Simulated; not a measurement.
# Where V_C puts its levels in the gap of SiC (F-43m), part 2 of 2

Wanted: the transition levels of a vacancy in SiC (F-43m), from a cell of 54 host atoms with 1 C taken out.

Place-levels on r2SCAN runs: charge-transition levels and formation energies with image-charge correction and potential alignment at the atomic sites.

So far. Step 3 (Levels against the band edges, r2SCAN): Under r2SCAN the gap is 1.71 eV, (+2/+1) 1.17, (+1/0) 1.69, (0/−2) 2.16 (outside the gap) (with band filling) eV.

### 3. Levels against the band edges, r2SCAN (continued)

Limit set by the element alone; other compounds of these elements are not counted. Chemical potentials from the elements' reference states: C 0.00 eV, Si -0.71 eV. Formation energies (C-rich), with the Fermi level at the valence top and at the conduction bottom (gap 1.71 eV):

| charge | at valence top (eV) | at conduction bottom (eV) | correction included (eV) |
| --- | --- | --- | --- |
| +2 | 2.27 | 5.69 | 0.43 |
| +1 | 3.44 | 5.15 | 0.02 |
| 0 | 5.12 | 5.12 | 0.00 |
| −2 | 9.45 | 6.02 | 0.54 |

Fermi level (eV), lowest formation energy (eV) and a bar from the least value:
```
     0.00       2.27 
     0.16       2.58 ###
     0.31       2.89 #######
     0.47       3.20 ##########
     0.62       3.51 #############
     0.78       3.82 ################
     0.93       4.13 ####################
     1.09       4.45 #######################
     1.25       4.68 #########################
     1.40       4.84 ###########################
     1.56       4.99 #############################
     1.71       5.12 ##############################
```

Limit set by the element alone; other compounds of these elements are not counted. Chemical potentials from the elements' reference states: Si 0.00 eV, C -0.71 eV. Formation energies (Si-rich), with the Fermi level at the valence top and at the conduction bottom (gap 1.71 eV):

| charge | at valence top (eV) | at conduction bottom (eV) | correction included (eV) |
| --- | --- | --- | --- |
| +2 | 1.55 | 4.98 | 0.43 |
| +1 | 2.72 | 4.44 | 0.02 |
| 0 | 4.41 | 4.41 | 0.00 |
| −2 | 8.73 | 5.31 | 0.54 |

(Fermi level (eV), lowest formation energy (eV)): (0.00, 1.55), (0.16, 1.86), (0.31, 2.18), (0.47, 2.49), (0.62, 2.80), (0.78, 3.11), (0.93, 3.42), (1.09, 3.73), (1.25, 3.97), (1.40, 4.12), (1.56, 4.28), (1.71, 4.41)

### 4. Levels against the band edges, PBEsol

PBEsol on the same structure is run to see how far the result rests on the functional, though not on the errors that semilocal functionals share.

qm2.pbesol/input.yaml

```yaml
crystal:
  checkpoint: "../qm2.relax.run"
  host: checkpoint
total_charge: -2
basis:
  ecutwfc: 420
  xc_grid: 2
hamiltonian:
  xc: pbesol
kpoints:
  mp_grid: { grid: [2, 2, 2], shift: [0.5, 0.5, 0.5] }
scf:
  occupations: { method: fermi_dirac, width: 0.01 }
  max_iter: 100
output:
  forces: true
  eigenvalues: true
  charged_corrections:
    epsilon: 7.01
    static_epsilon: 10.34
    defect_position: [0.416667, 0.416667, 0.416667]
checkpoint:
  write: "../qm2.pbesol.run"
  compress: false
  write_wavefunctions: false
  write_every: 100000
```

It took 20 s on 4 threads of Arm Neoverse V1, shared host; peak memory 1.8 GiB; 79 s of CPU time.

levels.pbesol.yaml

```yaml
host:
  run: host.pbesol.run
  levels_from: { run: edges.pbesol.run }
states: [qm2.pbesol.run, qm2_M2.pbesol.run, q0.pbesol.run, q0_M2.pbesol.run, qp1_M1.pbesol.run, qp2.pbesol.run, qp2_M2.pbesol.run]
geometry_from:
  qm2.pbesol.run: qm2.relax.run
  qm2_M2.pbesol.run: qm2_M2.relax.run
  q0.pbesol.run: q0.relax.run
  q0_M2.pbesol.run: q0_M2.relax.run
  qp1_M1.pbesol.run: qp1_M1.relax.run
  qp2.pbesol.run: qp2.relax.run
  qp2_M2.pbesol.run: qp2_M2.relax.run
  host.pbesol.run: host.relax.run
chemical_potentials:
  C:
    energy: -246.667945
    dataset: <sha256 of the dataset>
```

Command:

```
$ dft place-levels levels.pbesol.yaml -- --threads 4 --pin off --max-ram 7536MiB
```

Numbers of over 12 decimals in the logs are rounded to 6 here.

The program printed:

```text
(+2/+1) 0.908 eV above the valence edge, 0.335 eV under the conduction edge
(+1/0) 1.460 eV above the valence edge, in the conduction band
[...]
formation energy of charge +2: +2.004 eV with the Fermi level at the valence edge
formation energy of charge +1: +2.912 eV with the Fermi level at the valence edge
formation energy of charge 0: +4.373 eV with the Fermi level at the valence edge
formation energy of charge -2: +7.709 eV with the Fermi level at the valence edge
  edges by pbesol of host.levels_from (edges.pbesol.run), its mesh sampled to repeats of 33.89 Å (the valence edge +0.096 eV and the conduction edge -0.480 eV from those of the host's own run), gap 1.243 eV; the host is sampled to repeats of 18.48 Å
[... the lines on each state left out ...]
```

Elapsed: 0.45 s, on 4 threads.

Under PBEsol the gap is 1.24 eV, (+2/+1) 0.91, (+1/0) 1.46 (outside the gap), (0/−2) 1.67 (outside the gap) (with band filling) eV; the stage before (r2SCAN) gave a gap of 1.71 eV and levels within 0.49 eV of these.

### 5. Cost and result

Levels between neighbouring charges, in eV above each run's own valence top:

|  | gap (eV) | (+2/+1) | (+1/0) | (0/−2) | CPU time a state at this stage (restarts are quicker than cold starts) |
| --- | --- | --- | --- | --- | --- |
| r2SCAN, 2×2×2 shifted mesh | 1.71 | 1.17 | 1.69 | 2.16 | 2.7 min |
| PBEsol on r2SCAN structures, 2×2×2 shifted mesh | 1.24 | 0.91 | 1.46 | 1.67 | 2.7 min |

### 6. Summary of results

```
gap of the host                                                          : 1.71 eV (r2SCAN)
level (plus 2/plus 1)                                                    : 1.17 eV above the valence top
level (plus 1/0)                                                         : 1.69 eV above the valence top
level (0/minus 2)                                                        : 2.16 eV above the valence top, past the conduction bottom (2.49 eV above the valence top without the band-filling term)
lowest of the charges placed, just above the valence top (0.02 eV)       : +2
lowest of the charges placed, just below the conduction bottom (0.02 eV) : 0
lowest formation energy at mid-gap of the charges run, C-rich            : 3.98 eV
lowest formation energy at mid-gap of the charges run, Si-rich           : 3.27 eV
```

**Reading.** Of the charges placed (−2, 0, +1 and +2), the lowest changes at 1.17 eV (+2/+1) and 1.69 eV (+1/0) above the valence top, in a gap of 1.71 eV. (+1/0) lies 0.02 eV from a band edge, less than the doubt on such levels. Charge −1 is missing from the list. Charges above +2 were not placed, so these runs say nothing of levels that involve them. States placed: +2 at 0 μB and 2 μB; +1 at 1 μB; 0 at 0 μB and 2 μB; −2 at 0 μB and 2 μB. Other spin states or structures, where not listed, weren't placed. The program finds carriers beyond a band edge of the host and adds a band-filling term at charge −2 (-0.65 eV); steps to such a charge show no bound level, and a defect level inside a band would be read the same way. Charge −1 was tried but is not among the states placed, since no run of it finished at this stage. The program doubts the alignment of potentials for at least one state, a sign that the cell is small. Keep in mind: r2SCAN makes the gap too small and tends to spread out bound carriers.

Comparison with the measured values:

| quantity | measured | PBEsol | r2SCAN |
| --- | --- | --- | --- |
| band gap (least gap of the host) (eV) | 2.4 | 1.24 (-1.16 eV) | 1.71 (-0.69 eV) |

Measured values from pmc:7200658 (2020).

How well it matches: For the band gap, of the levels listed nearest comes r2SCAN (-0.69 eV, a clear miss) and farthest PBEsol (-1.16 eV, a clear miss). Local and semilocal functionals usually give gaps below the measured ones. Zero-point and thermal motion shift the measured gap.

[Logs are printed without paths, hosts, clocks, repeated set-up lines and the standing remarks that a program may print on its own settings, such as how far it seeks lower states.]

[Hosts, paths, dates, database ids (printed as entryN), source tags and the programs' standing remarks are cut or masked in the printed files.]

[Where a table of states has a column of steps, it counts the stored structures, which are thinned; the runs took as many ionic steps or more.]

[A defect's name tells the site on which it was built; relaxed atoms can leave that site.]

[For some hosts the program warned that the k-mesh of the response run may be too coarse for force constants and the static dielectric constant; such warnings are not shown here.]
